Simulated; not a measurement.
## The CdS/CdSe superlattice along [001]: levels across the interface

Aim: core levels and layer-resolved states across the CdS/CdSe superlattice along [001]. Spin–orbit coupling is left out of the bands throughout.

Calculated with an electronic-structure code; DFT, LDA, plane-wave PAW, scalar-relativistic; PAW set soft_1.

## Step 1: The starting structure

The cell holds 16 atoms: 8 Cd, 4 S and 4 Se. Its edges and angles: a = 4.179 Å, b = 4.179 Å, c = 24.285 Å, α = 90.0°, β = 90.0°, γ = 90.0°. It derives from CdS and CdSe. How the cell was made: superlattice; lower half CdS; upper half CdSe; 8 atomic planes a side; in-plane lattice 5.9099 Å as the cubic edge; in-plane lattice (Å): 5.9099. The structure's axis is c.

## Step 2: Relaxation

Atoms near a foreign or missing neighbour move off the ideal sites, so they are relaxed first.

The input, input.yaml:

```yaml
crystal:
  lattice:
    - [4.1789201833, 0.0, 0.0]
    - [0.0, 4.1789201833, 0.0]
    - [0.0, 0.0, 24.2853814313]
  atoms:
    - { symbol: Cd, position: [0.0, 0.0, 0.0] }
    - { symbol: S, position: [0.5, 0.0, 0.0591757829] }
    - { symbol: Cd, position: [0.5, 0.5, 0.1183515659] }
    - { symbol: S, position: [0.0, 0.5, 0.1775273488] }
    - { symbol: Cd, position: [0.0, 0.0, 0.2367031318] }
    - { symbol: S, position: [0.5, 0.0, 0.2958789147] }
    - { symbol: Cd, position: [0.5, 0.5, 0.3550546976] }
    - { symbol: S, position: [0.0, 0.5, 0.4142304806] }
    - { symbol: Cd, position: [0.0, 0.0, 0.4734062635] }
    - { symbol: Se, position: [0.5, 0.0, 0.5392304806] }
    - { symbol: Cd, position: [0.5, 0.5, 0.6050546976] }
    - { symbol: Se, position: [0.0, 0.5, 0.6708789147] }
    - { symbol: Cd, position: [0.0, 0.0, 0.7367031318] }
    - { symbol: Se, position: [0.5, 0.0, 0.8025273488] }
    - { symbol: Cd, position: [0.5, 0.5, 0.8683515659] }
    - { symbol: Se, position: [0.0, 0.5, 0.9341757829] }
kpoints:
  mp_grid: { grid: [6, 6, 1] }
scf:
  occupations: { method: fermi_dirac, width: 0.02 }
  n_extra_bands: 16
hamiltonian:
  xc: lda
  pseudopotentials: { kind: paw, paw: { folder: soft_1 }, xc_functional: pbe }
output:
  forces: true
relax:
  f_tol: 0.03
  max_steps: 40
  cell: { fix: [a, b, angles] }
```

Command:

```console
$ dft run input.yaml --threads 4 --pin off --max-ram 11264MiB --backend cpu --events-out ev --progress --plain --runs-dir out
```

Numbers of over 12 decimals in the logs are rounded to 6 here.

The log of the run:

```text
scf.n_extra_bands = 16 over 124 filled bands (N_el = 248.0): the run solves 140 bands
Engine: dft, x86_64-unknown-linux-gnu
Pseudopotentials: kind: paw
Pseudopotential: Cd, paw, valence charge 20, recommended cutoff 420 eV (normal), soft_1/Cd.paw
Pseudopotential: S, paw, valence charge 6, recommended cutoff 420 eV (normal), soft_1/S.paw
Pseudopotential: Se, paw, valence charge 16, recommended cutoff 420 eV (normal), soft_1/Se.paw
Functional definition: SPW92
  exchange = slater_x
  correlation = pw_c
Crystal: 16 atoms, lattice volume = 424.105 Å³
Basis set: ecut = 420 eV, 8209 PW (Γ)
Bands: 140, of which v1, the nominal top of the filled ones, is band 124 counted from 1 (123 counted from 0)
Symmetry: 8 space group operations
Space group: P-4m2 (ITA 115), of the structure as read, at distance tolerance 7.5e-5 Å
k-points: 10 of 36
Non-local potential: Cd, projectors of the file, l = 0: 3, l = 1: 2, l = 2: 2, l = 3: 1
Non-local potential: S, projectors of the file, l = 0: 2, l = 1: 2, l = 2: 1
Non-local potential: Se, projectors of the file, l = 0: 2, l = 1: 2, l = 2: 3, l = 3: 1
PAW form: soft (Blöchl's): semilocal exchange-correlation on the pseudo side does not see the compensation charge
PAW frozen core: Cd, regenerated for the run's functional, and the local potential with it (the file was generated under x = pbe(κ = 0.804, μ = 0.219515), c = pbe(β = 0.066725))
PAW frozen core: S, regenerated for the run's functional, and the local potential with it (the file was generated under x = pbe(κ = 0.804, μ = 0.219515), c = pbe(β = 0.066725))
PAW frozen core: Se, regenerated for the run's functional, and the local potential with it (the file was generated under x = pbe(κ = 0.804, μ = 0.219515), c = pbe(β = 0.066725))
PAW one-centre angular grid: Cd, 590 points (default); XC on 64 Gauss nodes
PAW one-centre angular grid: S, 110 points (default); XC on 64 Gauss nodes
PAW one-centre angular grid: Se, 590 points (default); XC on 64 Gauss nodes
Initial density: superposition of atomic densities (chi_scale 0.1, normalization cell, long waves of neutral atoms (reshape's long-wave potential 3.31 eV rms, cloud 2.64 Å wide))
Initial wavefunctions: pseudopotential atomic-orbital guess
Functional: x = slater, c = lda
SCF iter   1: F=—  HF=-89966.416706 eV  |F-HF|=—  |Δ(HF+E_count)|=         —  Δρ=3.96e-2  dr2=6.98e0  ethr=3.10e-3  ⟨swp⟩=6.0  Hψ=5044  notcnv=0  defer=1
preconditioner: auto → LDOS  [metal: Δε(μ)=0.037 eV  Ē_g=11.085 eV  σ=0.020 eV  W_gap=0.39  n_scr=122 (ndim 8)  ℏωp=21.6 eV  f_vac=0.121  D(μ)=1.75/eV (n_scr^D=6)  β→1.0]
SCF iter   2: F=—  HF=-89966.288911 eV  |F-HF|=—  |Δ(HF+E_count)|=   1.28e-1  Δρ=3.86e-2  dr2=6.44e0  ethr=2.81e-3  ⟨swp⟩=3.0  Hψ=3039  notcnv=0  defer=90
preconditioner: auto → Resta (q_TF=auto, 2.495 Å⁻¹)  ε∞=5.6  [insulator: Δε(μ)=0.546 eV  Ē_g=10.087 eV  σ=0.020 eV  W_gap=1.00  n_scr=122 (ndim 8)  ℏωp=21.6 eV  f_vac=0.163  D(μ)=0.00/eV (n_scr^D=0)  ε∞_Penn≈5.6  β→0.5]
SCF iter   3: F=—  HF=-89963.821413 eV  |F-HF|=—  |Δ(HF+E_count)|=    2.47e0  Δρ=6.68e-3  dr2=1.12e-1  ethr=2.60e-3  ⟨swp⟩=3.9  Hψ=3114  notcnv=0  defer=86
SCF iter   4: F=—  HF=-89963.787112 eV  |F-HF|=—  |Δ(HF+E_count)|=   3.43e-2  Δρ=1.19e-3  dr2=7.24e-3  ethr=4.52e-5  ⟨swp⟩=2.4  Hψ=2660  notcnv=0  defer=86
SCF iter   5: F=—  HF=-89963.786327 eV  |F-HF|=—  |Δ(HF+E_count)|=   7.85e-4  Δρ=3.37e-4  dr2=6.05e-4  ethr=2.92e-6  ⟨swp⟩=2.3  Hψ=2113  notcnv=0  defer=86
SCF iter   6: F=—  HF=-89963.786353 eV  |F-HF|=—  |Δ(HF+E_count)|=   2.64e-5  Δρ=1.23e-4  dr2=9.73e-5  ethr=2.44e-7  ⟨swp⟩=2.0  Hψ=2361  notcnv=0  defer=86
SCF iter   7: F=—  HF=-89963.786836 eV  |F-HF|=—  |Δ(HF+E_count)|=   4.83e-4  Δρ=4.52e-5  dr2=1.57e-5  ethr=3.92e-8  ⟨swp⟩=2.0  Hψ=2282  notcnv=0  defer=86
SCF iter   8: F=—  HF=-89963.786838 eV  |F-HF|=—  |Δ(HF+E_count)|=   1.59e-6  Δρ=1.61e-5  dr2=1.08e-6  ethr=6.32e-9  ⟨swp⟩=2.0  Hψ=2234  notcnv=0  defer=86
SCF iter   9: F=-89963.786838 eV  HF=-89963.786838 eV  |F-HF|=8.72e-9  |Δ(HF+E_count)|=   5.63e-7  Δρ=4.17e-6  dr2=9.58e-8  ethr=4.03e-11  ⟨swp⟩=3.8  Hψ=5541  notcnv=0
SCF 1 converged in 9 iterations: F = -89963.786838 eV  dr2 = 9.58e-8
  greatest PAW one-centre occupation: 1.001 electrons in one spin orbital (limit 2), on the Cd atom at site 12 (counted from 0), in its partial waves of l = 0
relax step   1: F+E_penalty+E_count = -89963.78683810 eV  Δ(F+E_penalty+E_count) = +0.000e0 eV  max|allowed force component| = 5.776e-2 eV/Å  Δτ_max = 0.0000 Å  P = -2.383 GPa  Ω = 424.105 Å³  fix = [a, b, alpha, beta, gamma]  reactions: a -2.148, b -2.148 GPa  (9 SCF iters, dr2 threshold 1.00e-7 eV, accepted)
Crystal: 16 atoms, lattice volume = 405.534 Å³
Basis set: ecut = 420 eV, 7853 PW (Γ)
Initial density: handed on by an earlier stage of this run
Initial wavefunctions: those handed on with the density
iter 1 solved again at ethr=4.80e-5 eV; its pass at ethr=3.10e-3 eV (dr2=1.19e-1 eV) is discarded
SCF iter   1: F=—  HF=-89963.952630 eV  |F-HF|=—  |Δ(HF+E_count)|=         —  Δρ=3.55e-3  dr2=1.20e-1  ethr=4.80e-5  ⟨swp⟩=3.1  Hψ=8176  notcnv=0
preconditioner: auto → Resta (q_TF=auto, 2.514 Å⁻¹)  ε∞=5.2  [insulator: Δε(μ)=0.466 eV  Ē_g=10.793 eV  σ=0.020 eV  W_gap=1.00  n_scr=114 (ndim 8)  ℏωp=22.1 eV  f_vac=0.143  D(μ)=0.00/eV (n_scr^D=0)  ε∞_Penn≈5.2]
SCF iter   2: F=—  HF=-89963.932007 eV  |F-HF|=—  |Δ(HF+E_count)|=   2.06e-2  Δρ=1.82e-3  dr2=1.72e-2  ethr=4.80e-5  ⟨swp⟩=3.4  Hψ=1890  notcnv=0  defer=2
SCF iter   3: F=—  HF=-89963.929517 eV  |F-HF|=—  |Δ(HF+E_count)|=   2.49e-3  Δρ=5.40e-4  dr2=1.43e-3  ethr=6.95e-6  ⟨swp⟩=2.4  Hψ=2571  notcnv=0  defer=76
SCF iter   4: F=—  HF=-89963.929848 eV  |F-HF|=—  |Δ(HF+E_count)|=   3.31e-4  Δρ=1.48e-4  dr2=1.68e-4  ethr=5.78e-7  ⟨swp⟩=2.0  Hψ=2380  notcnv=0  defer=82
SCF iter   5: F=—  HF=-89963.929804 eV  |F-HF|=—  |Δ(HF+E_count)|=   4.39e-5  Δρ=6.52e-5  dr2=2.13e-5  ethr=6.79e-8  ⟨swp⟩=2.0  Hψ=2414  notcnv=0  defer=82
SCF iter   6: F=—  HF=-89963.929802 eV  |F-HF|=—  |Δ(HF+E_count)|=   1.58e-6  Δρ=3.31e-5  dr2=4.09e-6  ethr=8.59e-9  ⟨swp⟩=2.0  Hψ=2351  notcnv=0  defer=82
SCF iter   7: F=-89963.929804 eV  HF=-89963.929804 eV  |F-HF|=3.69e-8  |Δ(HF+E_count)|=   1.85e-6  Δρ=7.55e-6  dr2=2.79e-7  ethr=6.45e-10  ⟨swp⟩=4.9  Hψ=5238  notcnv=0
SCF 2 converged in 7 iterations: F = -89963.929804 eV  dr2 = 2.79e-7
  greatest PAW one-centre occupation: 1.001 electrons in one spin orbital (limit 2), on the Cd atom at site 14 (counted from 0), in its partial waves of l = 0
relax step   2: F+E_penalty+E_count = -89963.92980421 eV  Δ(F+E_penalty+E_count) = -1.430e-1 eV  max|allowed force component| = 1.217e-1 eV/Å  Δτ_max = 0.0529 Å  P = +0.208 GPa  Ω = 405.534 Å³  energy of the carried Pulay correction = +2.419e-3 eV  fix = [a, b, alpha, beta, gamma]  reactions: a +0.104, b +0.104 GPa  (7 SCF iters, dr2 threshold 1.60e-6 eV, accepted)
Crystal: 16 atoms, lattice volume = 407.543 Å³
iter 1 solved again at ethr=1.16e-5 eV; its pass at ethr=3.10e-3 eV (dr2=2.88e-2 eV) is discarded
SCF iter   1: F=—  HF=-89963.947165 eV  |F-HF|=—  |Δ(HF+E_count)|=         —  Δρ=3.47e-3  dr2=2.82e-2  ethr=1.16e-5  ⟨swp⟩=2.4  Hψ=6448  notcnv=0
preconditioner: auto → Resta (q_TF=auto, 2.512 Å⁻¹)  ε∞=5.2  [insulator: Δε(μ)=0.587 eV  Ē_g=10.765 eV  σ=0.020 eV  W_gap=1.00  n_scr=114 (ndim 8)  ℏωp=22.1 eV  f_vac=0.150  D(μ)=0.00/eV (n_scr^D=0)  ε∞_Penn≈5.2]
SCF iter   2: F=—  HF=-89963.938879 eV  |F-HF|=—  |Δ(HF+E_count)|=   8.29e-3  Δρ=1.56e-3  dr2=4.90e-3  ethr=1.14e-5  ⟨swp⟩=2.5  Hψ=2391  notcnv=0
SCF iter   3: F=—  HF=-89963.937789 eV  |F-HF|=—  |Δ(HF+E_count)|=   1.09e-3  Δρ=2.93e-4  dr2=2.28e-4  ethr=1.98e-6  ⟨swp⟩=2.1  Hψ=2380  notcnv=0
SCF iter   4: F=—  HF=-89963.938449 eV  |F-HF|=—  |Δ(HF+E_count)|=   6.60e-4  Δρ=1.08e-4  dr2=4.35e-5  ethr=9.20e-8  ⟨swp⟩=2.0  Hψ=2688  notcnv=0
SCF iter   5: F=—  HF=-89963.938437 eV  |F-HF|=—  |Δ(HF+E_count)|=   1.17e-5  Δρ=3.28e-5  dr2=3.89e-6  ethr=1.76e-8  ⟨swp⟩=2.1  Hψ=2590  notcnv=0
SCF iter   6: F=-89963.938437 eV  HF=-89963.938437 eV  |F-HF|=3.53e-8  |Δ(HF+E_count)|=   1.43e-7  Δρ=1.33e-5  dr2=7.63e-7  ethr=3.73e-10  ⟨swp⟩=5.0  Hψ=6153  notcnv=0
SCF 3 converged in 6 iterations: F = -89963.938437 eV  dr2 = 7.63e-7
relax step   3: F+E_penalty+E_count = -89963.93843671 eV  Δ(F+E_penalty+E_count) = -8.633e-3 eV  max|allowed force component| = 1.064e-2 eV/Å  Δτ_max = 0.0589 Å  P = -0.114 GPa  Ω = 407.543 Å³  energy of the carried Pulay correction = +2.152e-3 eV  fix = [a, b, alpha, beta, gamma]  reactions: a -0.170, b -0.170 GPa  (6 SCF iters, dr2 threshold 9.26e-7 eV, accepted)
Initial wavefunctions: pseudopotential atomic-orbital guess (no wavefunctions were taken with the density)
iter 1 solved again at ethr=3.26e-7 eV; its pass at ethr=3.10e-3 eV (dr2=8.09e-4 eV) is discarded
SCF iter   1: F=—  HF=-89963.936011 eV  |F-HF|=—  |Δ(HF+E_count)|=         —  Δρ=5.44e-5  dr2=2.42e-6  ethr=3.26e-7  ⟨swp⟩=4.0  Hψ=9206  notcnv=0
preconditioner: auto → Resta (q_TF=auto, 2.512 Å⁻¹)  ε∞=5.2  [insulator: Δε(μ)=0.571 eV  Ē_g=10.766 eV  σ=0.020 eV  W_gap=1.00  n_scr=114 (ndim 8)  ℏωp=22.1 eV  f_vac=0.150  D(μ)=0.00/eV (n_scr^D=0)  ε∞_Penn≈5.2]
SCF iter   2: F=—  HF=-89963.936286 eV  |F-HF|=—  |Δ(HF+E_count)|=   2.76e-4  Δρ=2.78e-5  dr2=9.27e-7  ethr=9.76e-10  ⟨swp⟩=2.8  Hψ=2699  notcnv=0
SCF iter   3: F=—  HF=-89963.936286 eV  |F-HF|=—  |Δ(HF+E_count)|=   2.46e-7  Δρ=8.64e-6  dr2=1.41e-7  ethr=3.74e-10  ⟨swp⟩=2.3  Hψ=1982  notcnv=0
SCF iter   4: F=—  HF=-89963.936286 eV  |F-HF|=—  |Δ(HF+E_count)|=   6.91e-9  Δρ=1.54e-6  dr2=1.55e-8  ethr=5.69e-11  ⟨swp⟩=2.0  Hψ=2342  notcnv=0
SCF iter   5: F=—  HF=-89963.936286 eV  |F-HF|=—  |Δ(HF+E_count)|=   3.75e-9  Δρ=7.86e-7  dr2=2.87e-9  ethr=6.26e-12  ⟨swp⟩=2.0  Hψ=2455  notcnv=0
SCF iter   6: F=-89963.936286 eV  HF=-89963.936286 eV  |F-HF|=8.73e-11  |Δ(HF+E_count)|=  2.91e-10  Δρ=1.83e-7  dr2=1.59e-10  ethr=1.00e-12  ⟨swp⟩=3.5  Hψ=6669  notcnv=0
SCF 4 converged in 6 iterations: F = -89963.936286 eV  dr2 = 1.59e-10
relax step   4: F+E_penalty+E_count = -89963.93628646 eV  Δ(F+E_penalty+E_count) = +2.150e-3 eV  max|allowed force component| = 1.067e-2 eV/Å  Δτ_max = 0.0000 Å  P = -0.114 GPa  Ω = 407.543 Å³  fix = [a, b, alpha, beta, gamma]  reactions: a -0.169, b -0.169 GPa  stress off target by 4.57e-3 GPa on what of the cell is left free  SCF on the basis re-selected at this cell (its energy is not comparable with the rows above)  (6 SCF iters)
basis re-selected at this cell: Δ(F+E_penalty+E_count) = +2.150e-3 eV, ΔP = -0.000 GPa vs the last step (what re-selecting the basis moved, of the pressure what is left beyond the Pulay correction that the steps carried, after the strain that the cell walked since its last selection, with what the two solves' SCF thresholds leave and, on support functions, any second-order correction that the steps lacked; it is no measure of the basis error at this ecutwfc). The dense FFT grid was sized anew with the basis: this SCF ran on 30×30×160 points, the steps before it on 30×30×180, so part of this shift can come from that change (see relax.cell in the input reference). [rest of the remark cut]
SCF converged after 6 iterations
Free energy (F): -89963.936286 eV
Harris-Foulkes:  -89963.936286 eV  (|F-HF|=8.73e-11)
Internal energy: -89963.936286 eV  (E = F + TS)
E sigma→0 (E₀):  -89963.936286 eV
Entropy (-TS):   -0.000000 eV (-0.000 meV/atom)
Fermi energy:    7.743644 eV
--- Per-component energies (eV) ---
  E_band       = -5581.678712
  E_kinetic    = 4401.863481
  E_local      = -45860.930099  (includes V_loc(G=0)·N_el)
  E_nonlocal   = -242.466156
  E_hartree    = 21833.830332
  E_xc         = -1939.963747
  E_vxc        = -2266.635472  (∫ρ·V_xc dr)
  E_paw        = -42193.480397  (= ΣΔE_a)
  E_vpaw       = -5281.172072  (= ΣTr[D̂ρ^β])
  E_aug_tail   = 0.001002  (compensation charges beyond the density's cutoff)
  E_ewald      = -25978.405488
  E_core_change = 15.614786  (= ΣΔE_core)
  E_smearing   = -0.000000  (= −TS)
  E_closure    = -0.000000  (closes the sum)
  Σ components = -89963.936286   (vs F -89963.936286, Δ=0.00e0)
--- Forces (eV/Å), atoms counted from 1 ---
  atom   1  Cd     0.00000000     0.00000000    -0.01066538
  atom   2  S     -0.00000000    -0.00000000    -0.00974043
  atom   3  Cd     0.00000000    -0.00000000     0.00290152
  atom   4  S     -0.00000000    -0.00000000     0.00280462
  atom   5  Cd     0.00000000    -0.00000000    -0.00000000
  atom   6  S     -0.00000000    -0.00000000    -0.00280462
  atom   7  Cd     0.00000000    -0.00000000    -0.00290152
  atom   8  S     -0.00000000    -0.00000000     0.00974043
  atom   9  Cd     0.00000000    -0.00000000     0.01066538
  atom  10  Se    -0.00000000    -0.00000000     0.00959734
  atom  11  Cd     0.00000000    -0.00000000    -0.00333098
  atom  12  Se    -0.00000000    -0.00000000    -0.00351505
  atom  13  Cd     0.00000000    -0.00000000    -0.00000000
  atom  14  Se    -0.00000000    -0.00000000     0.00351505
  atom  15  Cd     0.00000000    -0.00000000     0.00333098
  atom  16  Se    -0.00000000    -0.00000000    -0.00959734
  max |Σ_I F_I| component: 2.43e-17 eV/Å
--- Stress (GPa, compression-positive) ---
       -0.169019       0.000000      -0.000000
        0.000000      -0.169019      -0.000000
       -0.000000      -0.000000      -0.004572
  P = ⅓ Tr σ = -0.1142 GPa (-1.142 kbar)
--- Relaxed structure (3 steps of the walk, 3 accepted, 1 SCFs on fresh bases) ---
  F+E_penalty+E_count = -89963.93628646 eV   max|allowed force component| = 1.067e-2 eV/Å   (the final SCF, on the basis selected at the relaxed cell)
  cell:  # Å, volume = 407.5431 Å³
    - [4.1789201833, 0.0, 0]
    - [0.0, 4.1789201833, 0.0]
    - [0, 0.0, 23.337020]
  atoms:
    - { symbol: Cd, position: [0, 0.0, 0.000249855] }
    - { symbol: S, position: [0.5, 0.0, 0.059515] }
    - { symbol: Cd, position: [0.5, 0.5, 0.118620] }
    - { symbol: S, position: [0, 0.5, 0.177644] }
    - { symbol: Cd, position: [0, 0.0, 0.236703] }
    - { symbol: S, position: [0.5, 0.0, 0.295762] }
    - { symbol: Cd, position: [0.5, 0.5, 0.354787] }
    - { symbol: S, position: [0, 0.5, 0.413892] }
    - { symbol: Cd, position: [0, 0.0, 0.473156] }
    - { symbol: Se, position: [0.5, 0.0, 0.538971] }
    - { symbol: Cd, position: [0.5, 0.5, 0.604838] }
    - { symbol: Se, position: [0, 0.5, 0.670789] }
    - { symbol: Cd, position: [0, 0.0, 0.736703] }
    - { symbol: Se, position: [0.5, 0.0, 0.802617] }
    - { symbol: Cd, position: [0.5, 0.5, 0.868568] }
    - { symbol: Se, position: [0, 0.5, 0.934435] }
```

Wall time 1.9 min (4 threads of AMD EPYC (Zen 3), shared host); peak memory 1.6 GiB.

Relaxation path:

```
step  energy less that of the first step (eV)  largest force component (eV/Å)  pressure (GPa)  volume (Å³)
   1                                   0.0000                          0.0578           -2.38       424.10
   2                                  -0.1430                          0.1217            0.21       405.53
   3                                  -0.1516                          0.0106           -0.11       407.54
  4*                                  -0.1494                          0.0107           -0.11       407.54
```

Relaxation steps marked * repeat the geometry before them on a plane-wave basis chosen anew for their cell, so energy and pressure can jump there.

Forces are held to the 8 operations that the run works with; a distortion that breaks them can't arise in this run.

```
     cell as run  before   after  change
           a (Å)   4.179   4.179  +0.0 %
           b (Å)   4.179   4.179  +0.0 %
           c (Å)  24.285  23.337  -3.9 %
volume (Å³/atom)   26.51   25.47  -3.9 %
```

This step gave:

```yaml
free_energy: -89963.9363 eV
fermi_energy: 7.744 eV
gap_by_band_count: 0.5711 eV
symmetry_operations: 8
pressure: -0.1142 GPa
```

The relaxation ends with a largest force component of 0.011 eV/Å.

(Continued in part 2 of 4.)

[Logs are printed without paths, hosts, clocks, repeated set-up lines and the standing remarks that a program may print on its own settings, such as how far it seeks lower states.]

[Hosts, paths, dates, database ids (printed as entryN), source tags and the programs' standing remarks are cut or masked in the printed files.]

[Maps of the electrostatic potential energy from the program leave out the sawtooth potential of an applied field or a dipole correction, so their vacuum need not be flat; work functions include it.]
